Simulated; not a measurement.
## Magnetic state of Gd2Mo2C3 from several starts

A self-consistent run ends on one state, which hangs on the start. Several orders of Gd2Mo2C3 are therefore started and their energies compared.

Program: an electronic-structure code. Level of theory: LDA with U = 6 eV on Gd f; plane-wave spin-polarised DFT, collinear, default PAW files, self-consistent single point. Results are calculated unless marked as measured.

### Step 1. The structure

It takes space group C2/m (No. 12, monoclinic). The conventional cell has a = 11.870 Å, b = 3.357 Å, c = 5.756 Å, α = 90.00°, β = 113.11°, γ = 90.00°. Nearest to Gd lie 5 C at 2.46 to 2.57 Å. Nearest to Mo lie 4 C at 2.07 to 2.16 Å. Nearest to C lie 3 Mo at 2.09 to 2.16 Å and 3 Gd at 2.46 to 2.57 Å. Nearest to C lie 2 Mo at 2.07 Å and 4 Gd at 2.57 Å. Farther neighbours are not listed.

As a file:

```cif
data_structure
_symmetry_space_group_name_H-M 'C2/m'
_symmetry_Int_Tables_number 12
_cell_length_a 11.8700
_cell_length_b 3.3575
_cell_length_c 5.7556
_cell_angle_alpha 90.000
_cell_angle_beta 113.110
_cell_angle_gamma 90.000
_cell_volume 210.97
loop_
_atom_site_label
_atom_site_type_symbol
_atom_site_symmetry_multiplicity
_atom_site_Wyckoff_symbol
_atom_site_fract_x
_atom_site_fract_y
_atom_site_fract_z
_atom_site_occupancy
Gd1 Gd 4 i 0.39147 0.00000 0.18063 1
Mo1 Mo 4 i 0.15766 0.00000 0.32590 1
C1 C 4 i 0.25120 0.00000 0.73200 1
C2 C 2 a 0.00000 0.00000 0.00000 1
```

### Step 2. Order 1, typed as ferro ++

The first start has every moment pointing the same way.

Input file input.yaml:

```yaml
crystal:
  lattice:
    - [5.935, -1.67875, 0.0]
    - [5.935, 1.67875, 0.0]
    - [-2.259059473, 0.0, 5.2937304104]
  atoms:
    - { symbol: Gd, position: [0.39147, 0.39147, 0.18063], spin: 7.0 }
    - { symbol: Gd, position: [0.60853, 0.60853, 0.81937], spin: 7.0 }
    - { symbol: Mo, position: [0.15766, 0.15766, 0.3259] }
    - { symbol: Mo, position: [0.84234, 0.84234, 0.6741] }
    - { symbol: C, position: [0.2512, 0.2512, 0.732] }
    - { symbol: C, position: [0.7488, 0.7488, 0.268] }
    - { symbol: C, position: [0.0, 0.0, 0.0] }
magnetization:
  spin_polarized: true
kpoints:
  mp_grid: { grid: [14, 14, 8] }
hamiltonian:
  xc: lda
  hubbard:
    sites: [{ species: Gd, l: f, u_eff: 6.0 }]
    projectors: ortho-atomic
scf:
  occupations: { method: fermi_dirac, width: 0.05 }
checkpoint:
  write: ground.run
  compress: false
  write_wavefunctions: false
  write_every: 100000
output:
  write_density: true
  write_potential: true
  elf: true
  volumetric_format: npy
```

Started as:

```sh
$ dft run input.yaml --threads 4 --pin off --max-ram 8192MiB --backend cpu --events-out ev --progress --plain --runs-dir out
```

Numbers of over 12 decimals in the logs are rounded to 6 here.

Log:

```text
Engine: dft, x86_64-unknown-linux-gnu
Pseudopotentials: kind: paw
Pseudopotential: Gd, paw, valence charge 18, recommended cutoff 420 eV (normal), Gd.paw
Pseudopotential: Mo, paw, valence charge 14, recommended cutoff 420 eV (normal), Mo.paw
Pseudopotential: C, paw, valence charge 4, recommended cutoff 420 eV (normal), C.paw
Functional definition: SPW92
  exchange = slater_x
  correlation = pw_c
Crystal: 7 atoms, lattice volume = 105.487 Å³
Basis set: ecut = 420 eV, 2073 PW (Γ)
Bands: 54, of which v1, the nominal top of the filled ones, is band 38 counted from 1 (37 counted from 0)
Symmetry: 4 space group operations
Space group: C2/m (ITA 12), of the structure as read, at distance tolerance 4.7e-5 Å
Magnetic group: BNS 12.58 (UNI 65), of the structure as read, at distance tolerance 4.7e-5 Å
k-points: 429 of 1568
Non-local potential: Gd, projectors of the file, l = 0: 3, l = 1: 2, l = 2: 2, l = 3: 3
Non-local potential: Mo, projectors of the file, l = 0: 3, l = 1: 2, l = 2: 2, l = 3: 1
Non-local potential: C, projectors of the file, l = 0: 2, l = 1: 2, l = 2: 1
PAW form: soft (Blöchl's): semilocal exchange-correlation on the pseudo side does not see the compensation charge
PAW frozen core: Gd, regenerated for the run's functional, and the local potential with it (the file was generated under x = pbe(κ = 0.804, μ = 0.219515), c = pbe(β = 0.066725))
PAW frozen core: Mo, regenerated for the run's functional, and the local potential with it (the file was generated under x = pbe(κ = 0.804, μ = 0.219515), c = pbe(β = 0.066725))
PAW frozen core: C, regenerated for the run's functional, and the local potential with it (the file was generated under x = pbe(κ = 0.804, μ = 0.219515), c = pbe(β = 0.066725))
PAW one-centre angular grid: Gd, 590 points (default); XC on 64 Gauss nodes
PAW one-centre angular grid: Mo, 590 points (default); XC on 64 Gauss nodes
PAW one-centre angular grid: C, 110 points (default); XC on 64 Gauss nodes
Initial density: superposition of atomic densities (chi_scale 0.1, normalization cell, long waves kept (reshape's long-wave potential 0.03 eV rms))
Starting moments: Σ|m| = 14 μB on 2 of 7 sites
Initial wavefunctions: pseudopotential atomic-orbital guess
Functional: x = slater, c = lda
SCF iter   1: F=—  HF=-28685.191092 eV  |F-HF|=—  |Δ(HF+E_count)|=         —  Δρ=9.61e-2 (↑9.54e-2 ↓9.61e-2)  dr2=9.08e1  dr2_m=4.02e-1  M=14.272 μB ∫|m|=14.449 μB  β_m=0.30  ethr=3.10e-3  ⟨swp⟩=6.1  Hψ=158843  notcnv=0  defer=28
Mixer restart at iter 1: flushing history
preconditioner: auto → Kerker (q_TF=auto, 2.583 Å⁻¹)  [metal: Δε(μ)=0.001 eV  Ē_g=11.877 eV  σ=0.050 eV  W_gap=0.00  n_scr=38 (ndim 8)  ℏωp=27.1 eV  f_vac=0.000  D(μ)=5.48/eV (n_scr^D=50)]
spin=Collinear: Kerker preconditioning applied to the charge; magnetization (m = ρ↑ − ρ↓) channel mixes plain (no charge-response kernel on spin).
SCF iter   2: F=—  HF=-28673.085881 eV  |F-HF|=—  |Δ(HF+E_count)|=    1.21e1  Δρ=5.46e-2 (↑5.10e-2 ↓5.46e-2)  dr2=2.68e1  dr2_m=3.03e-1  M=14.164 μB ∫|m|=14.478 μB  β_m=0.46  ethr=3.10e-3  ⟨swp⟩=3.6  Hψ=108133  notcnv=0  defer=2007
SCF iter   3: F=—  HF=-28670.131604 eV  |F-HF|=—  |Δ(HF+E_count)|=    2.95e0  Δρ=2.39e-2 (↑1.91e-2 ↓2.39e-2)  dr2=1.80e0  dr2_m=1.08e-1  M=14.114 μB ∫|m|=14.534 μB  β_m=0.69  ethr=3.10e-3  ⟨swp⟩=4.5  Hψ=127384  notcnv=0  defer=1894
SCF iter   4: F=—  HF=-28670.455446 eV  |F-HF|=—  |Δ(HF+E_count)|=   3.24e-1  Δρ=1.39e-2 (↑1.17e-2 ↓1.39e-2)  dr2=1.27e0  dr2_m=8.13e-3  M=14.145 μB ∫|m|=14.596 μB  β_m=0.63  ethr=2.36e-3  ⟨swp⟩=3.4  Hψ=103178  notcnv=0  defer=2713
SCF iter   5: F=—  HF=-28670.408867 eV  |F-HF|=—  |Δ(HF+E_count)|=   4.66e-2  Δρ=7.25e-3 (↑6.99e-3 ↓7.25e-3)  dr2=4.48e-1  dr2_m=2.18e-3  M=14.143 μB ∫|m|=14.616 μB  β_m=0.69  ethr=1.67e-3  ⟨swp⟩=2.9  Hψ=75556  notcnv=0  defer=2790
SCF iter   6: F=—  HF=-28670.350815 eV  |F-HF|=—  |Δ(HF+E_count)|=   5.81e-2  Δρ=1.88e-3 (↑1.88e-3 ↓1.65e-3)  dr2=2.57e-2  dr2_m=1.49e-4  M=14.129 μB ∫|m|=14.615 μB  β_m=0.79  ethr=5.90e-4  ⟨swp⟩=2.5  Hψ=63304  notcnv=0  defer=2788
SCF iter   7: F=—  HF=-28670.347880 eV  |F-HF|=—  |Δ(HF+E_count)|=   2.93e-3  Δρ=6.66e-4 (↑6.66e-4 ↓6.13e-4)  dr2=3.91e-3  dr2_m=4.47e-6  M=14.126 μB ∫|m|=14.613 μB  β_m=0.89  ethr=3.38e-5  ⟨swp⟩=2.1  Hψ=60616  notcnv=0  defer=2772
SCF iter   8: F=—  HF=-28670.347253 eV  |F-HF|=—  |Δ(HF+E_count)|=   6.27e-4  Δρ=1.31e-4 (↑9.31e-5 ↓1.31e-4)  dr2=5.83e-5  dr2_m=1.50e-6  M=14.124 μB ∫|m|=14.613 μB  β_m=0.94  ethr=5.14e-6  ⟨swp⟩=2.6  Hψ=77738  notcnv=0  defer=2769
SCF iter   9: F=—  HF=-28670.347250 eV  |F-HF|=—  |Δ(HF+E_count)|=   3.29e-6  Δρ=4.15e-5 (↑3.86e-5 ↓4.15e-5)  dr2=1.48e-5  dr2_m=6.05e-8  M=14.124 μB ∫|m|=14.613 μB  β_m=0.97  ethr=7.67e-8  ⟨swp⟩=2.1  Hψ=69506  notcnv=0  defer=2767
SCF iter  10: F=—  HF=-28670.347248 eV  |F-HF|=—  |Δ(HF+E_count)|=   1.57e-6  Δρ=1.33e-5 (↑1.33e-5 ↓1.19e-5)  dr2=1.10e-6  dr2_m=8.90e-9  M=14.124 μB ∫|m|=14.613 μB  β_m=0.95  ethr=1.95e-8  ⟨swp⟩=2.0  Hψ=63313  notcnv=0  defer=2767
SCF iter  11: F=—  HF=-28670.347248 eV  |F-HF|=—  |Δ(HF+E_count)|=   2.16e-7  Δρ=3.46e-6 (↑3.46e-6 ↓3.39e-6)  dr2=6.44e-8  dr2_m=9.11e-10  M=14.124 μB ∫|m|=14.613 μB  β_m=0.93  ethr=1.44e-9  ⟨swp⟩=2.0  Hψ=69399  notcnv=0  defer=2767
SCF iter  12: F=-28670.347248 eV  HF=-28670.347248 eV  |F-HF|=5.77e-9  |Δ(HF+E_count)|=   1.20e-8  Δρ=1.24e-6 (↑1.24e-6 ↓1.12e-6)  dr2=8.19e-9  dr2_m=8.30e-11  M=14.124 μB ∫|m|=14.613 μB  ethr=8.47e-11  ⟨swp⟩=10.6  Hψ=185706  notcnv=0
SCF 1 converged in 12 iterations: F = -28670.347248 eV  dr2 = 8.19e-9
  greatest PAW one-centre occupation: 0.999 electrons in one spin orbital (limit 2), on the Mo atom at site 3 (counted from 0), in its partial waves of l = 0
SCF converged after 12 iterations
Magnetization: 14.1243 μB (45.0621 up, 30.9379 down)
Absolute magnetization: 14.6135 μB (∫|ρ↑−ρ↓|, with the PAW one-centre terms)
Spin contamination: 0.0735 ħ² per cell (⟨S²⟩ above its minimum at these occupations)
Per-site moments (μB) at R_I (Å): [(6.929897, 1.015853), (6.929897, 1.015853), (-0.042857, 0.851898), (-0.042857, 0.851898), (-0.029559, 0.863557), (-0.029559, 0.863557), (-0.038268, 0.851898)]
Free energy (F): -28670.347248 eV
Harris-Foulkes:  -28670.347248 eV  (|F-HF|=5.77e-9)
Internal energy: -28670.330258 eV  (E = F + TS)
E sigma→0 (E₀):  -28670.338753 eV
Entropy (-TS):   -0.016990 eV (-2.427 meV/atom)
Fermi energy:    15.339608 eV
--- Per-component energies (eV) ---
  E_band       = -141.575024
  E_kinetic    = 1960.099257
  E_local      = -5909.295312  (includes V_loc(G=0)·N_el)
  E_nonlocal   = 957.311149
  E_hartree    = 2281.852325
  E_xc         = -975.409784
  E_vxc        = -1146.311102  (∫ρ·V_xc dr)
  E_hubbard    = 0.281758  (on-site DFT+U / exact-exchange correction)
  E_vhub       = -41.600998  (the Hubbard potential's part of the band-sum identity)
  E_paw        = -18937.900620  (= ΣΔE_a)
  E_vpaw       = -525.481358  (= ΣTr[D̂ρ^β])
  E_aug_tail   = 0.000056  (compensation charges beyond the density's cutoff)
  E_ewald      = -8050.961283
  E_core_change = 3.692196  (= ΣΔE_core)
  E_smearing   = -0.016990  (= −TS)
  E_closure    = 0.000000  (closes the sum)
  Σ components = -28670.347248   (vs F -28670.347248, Δ=0.00e0)
--- Band table (eV; the first three rows and the last of 858) ---
  k-point 0 ↑: bands = [... 34 lower, 10.6162, 11.3541, 11.7099, 11.8790, 12.2966, 12.7013, 13.5734, 13.8212, ... 12 higher]
  k-point 1 ↑: bands = [... 34 lower, 10.5565, 11.5172, 11.7277, 11.8827, 12.3530, 12.6158, 13.2956, 13.7033, ... 12 higher]
  k-point 2 ↑: bands = [... 34 lower, 10.5878, 11.6879, 11.7706, 11.8913, 12.0898, 12.7674, 12.8105, 13.5141, ... 12 higher]
  k-point 428 ↓: bands = [... 34 lower, 18.2444, 18.6900, 18.7863, 18.8319, 19.0073, 19.0220, 19.0431, 19.1285, ... 12 higher]
Occupation matrices written to <dir>
```

Wall time 62 s (4 threads of Intel Xeon Platinum 8559C (Emerald Rapids), shared host); peak memory 3.9 GiB.

Site moment by atom:

| atom | site moment (μB) |
| --- | --- |
| Gd1 | 6.93 |
| Gd2 | 6.93 |
| Mo3 | -0.04 |
| Mo4 | -0.04 |
| C5 | -0.03 |
| C6 | -0.03 |
| C7 | -0.04 |

The run ends ferromagnetic, with moments up to 6.93 μB.

Spin density in the ac plane of the conventional cell at fractional y = 0.000, with atoms of Gd and Mo and C within 0.2 Å of it.

Ten even steps from '0' (0 e/Å³) to '9' (13 e/Å³), each cell a mean:
```
000000000000000000000000000000000
000000000000000000025300000000000
000000000000000000169400000000000
000000000000000000166200000000000
000000000000000000011000000000000
000000000000000000000000000000000
000000000000000000000000000000000
000000000000000000000000000000000
000000000000000000000000000000000
000000000000000000000000000000000
000000000000000000000000000000000
000000000000132000000000000000000
000000000001694000000000000000000
000000000002772000000000000000000
000000000001210000000000000000000
000000000000000000000000000000000
```
Columns run along a (11.9 Å), rows up along c (5.8 Å), edges of the conventional cell, whose origin can differ from the input's. Atoms in or near the plane, at fractional coordinates: Gd at (0.39, 0.18), Gd at (0.61, 0.82), Mo at (0.16, 0.33), Mo at (0.84, 0.67), C at (0.25, 0.73), C at (0.75, 0.27), C at (0.00, 0.00).

Valence density in the ac plane of the conventional cell at fractional y = 0.000, with atoms of Gd and Mo and C within 0.2 Å of it. It is the smooth field of the valence electrons, not physical close to the nuclei.

Ten steps, logarithmic in the rise over the least value, from '0' (0 e/Å³) to '9' (13 e/Å³), each cell a mean:
```
543100001222210000256653100012355
431000123332100002589863101123345
210001234542100013799963112455433
100001355542100014799741124777532
000012455532100014677521147887521
000012455421000012443201257887410
000012343211000001111001257775200
000123432110000000000001235542100
001246653100000000000011233321000
002478863100123210000112444310000
013688862112466420000124555310000
124688742125788630001135554310000
234676421147998620001235553210001
444443210258997410001234432100012
554321000257875200001222211000134
554210000135542000013332100001245
```
Columns run along a (11.9 Å), rows up along c (5.8 Å), edges of the conventional cell, whose origin can differ from the input's. Atoms in or near the plane, at fractional coordinates: Gd at (0.39, 0.18), Gd at (0.61, 0.82), Mo at (0.16, 0.33), Mo at (0.84, 0.67), C at (0.25, 0.73), C at (0.75, 0.27), C at (0.00, 0.00).

ELF in the ac plane of the conventional cell at fractional y = 0.000, with atoms of Gd and Mo and C within 0.2 Å of it. It is the smooth field of the valence electrons, not physical close to the nuclei.

Ten even steps from '0' (0.07) to '9' (0.81), each cell a mean:
```
488521234321100000269973012235895
885101489864100001798994012112699
851003898887421004973883011344368
520016972487422116987961114787435
310038951686332116999620137667523
321258987864333113674101158667424
433346777643343100110011148874235
554222322233321100011222124432345
553246751122100000233333444433344
442477872110124310243346889864223
432674761102689730233468658962012
433787731016999830123587128841002
753576311059649830123587579720015
986322121179669610112479998410158
688522220279997200000135764212588
179742210136751000002321122224894
```
Columns run along a (11.9 Å), rows up along c (5.8 Å), edges of the conventional cell, whose origin can differ from the input's. Atoms in or near the plane, at fractional coordinates: Gd at (0.39, 0.18), Gd at (0.61, 0.82), Mo at (0.16, 0.33), Mo at (0.84, 0.67), C at (0.25, 0.73), C at (0.75, 0.27), C at (0.00, 0.00).

### Step 3. Run 2 (antiferro q=(0,1/2,0) +−−+)

Wavevectors q are in fractions of the reciprocal vectors of the first cell as typed.

Now an order with opposed moments, at the same cutoff and smearing.

This order needs a doubled cell of 14 atoms.

input.yaml, the sections that differ from step 2:

```yaml
crystal:
  lattice:
    - [5.935, -1.67875, 0.0]
    - [11.87, 3.3575, 0.0]
    - [-2.259059473, 0.0, 5.2937304104]
  atoms:
    - { symbol: Gd, position: [0.39147, 0.195735, 0.18063], spin: 7.0 }
    - { symbol: Gd, position: [0.39147, 0.695735, 0.18063], spin: -7.0 }
    - { symbol: Gd, position: [0.60853, 0.304265, 0.81937], spin: -7.0 }
    - { symbol: Gd, position: [0.60853, 0.804265, 0.81937], spin: 7.0 }
    - { symbol: Mo, position: [0.15766, 0.07883, 0.3259] }
    - { symbol: Mo, position: [0.15766, 0.57883, 0.3259] }
    - { symbol: Mo, position: [0.84234, 0.42117, 0.6741] }
    - { symbol: Mo, position: [0.84234, 0.92117, 0.6741] }
    - { symbol: C, position: [0.2512, 0.1256, 0.732] }
    - { symbol: C, position: [0.2512, 0.6256, 0.732] }
    - { symbol: C, position: [0.7488, 0.3744, 0.268] }
    - { symbol: C, position: [0.7488, 0.8744, 0.268] }
    - { symbol: C, position: [0.0, 0.0, 0.0] }
    - { symbol: C, position: [0.0, 0.5, 0.0] }
kpoints:
  mp_grid: { grid: [14, 7, 8] }
# magnetization, hamiltonian, scf, checkpoint: as in step 2
# output: removed
```

Log:

```text
Engine: dft, x86_64-unknown-linux-gnu
Pseudopotentials: kind: paw
Pseudopotential: Gd, paw, valence charge 18, recommended cutoff 420 eV (normal), Gd.paw
Pseudopotential: Mo, paw, valence charge 14, recommended cutoff 420 eV (normal), Mo.paw
Pseudopotential: C, paw, valence charge 4, recommended cutoff 420 eV (normal), C.paw
Functional definition: SPW92
  exchange = slater_x
  correlation = pw_c
Error: memory limit exceeded: the `cold-start seed` phase needs 8.98 GiB against the run's memory maximum of 8.00 GiB; largest carriers: wavefunctions 5.23 GiB, hubbard atomic tables 3.20 GiB, unmodelled-tail allowance 0.36 GiB, plane-wave basis 0.10 GiB, ion tables 0.07 GiB; a later phase of this entry needs more than this one; wavefunction blocks cannot be spilled: the DFT+U terms tabulate every k-point at once
with nothing else changed it takes a maximum of at least 8.98 GiB, with nothing to spare, and 9.88 GiB leaves up to a tenth: --max-ram 9.88GiB where that set the maximum, else more of the term that did, and with no share typed, where 9.88 GiB is over 0.88 of the host's memory or its container's limit, a share of 0.88 or more that holds the maximum too (--max-ram-frac F), where one does; The budget is ten elevenths of [...]
```

Elapsed: 13 s, on 4 threads; peak memory 3.6 GiB.

The input was rejected at the start.

The program's message: “Error: memory limit exceeded: the `cold-start seed` phase needs 8.98 GiB against the run's memory maximum of 8.00 GiB; largest carriers: wavefunctions 5.23 GiB, hubbard atomic tables 3.20 GiB, unmodel …”

The program's reason: memory limit exceeded: the `cold-start seed` phase needs 8.98 GiB against the run's memory maximum of 8.00 GiB.

[end of part 1 of 2]

[Logs and program files are shortened in this print: banners, set-up blocks, solver, clock and traceback lines can be left out without a mark of their own.]

[Logs are printed without paths, hosts, clocks, repeated set-up lines and the standing remarks that a program may print on its own settings, such as how far it seeks lower states.]

[Hosts, paths, dates, database ids (printed as entryN), source tags and the programs' standing remarks are cut or masked in the printed files.]

[Where a cell is said to come from a database of computed structures, the database is the Materials Project.]
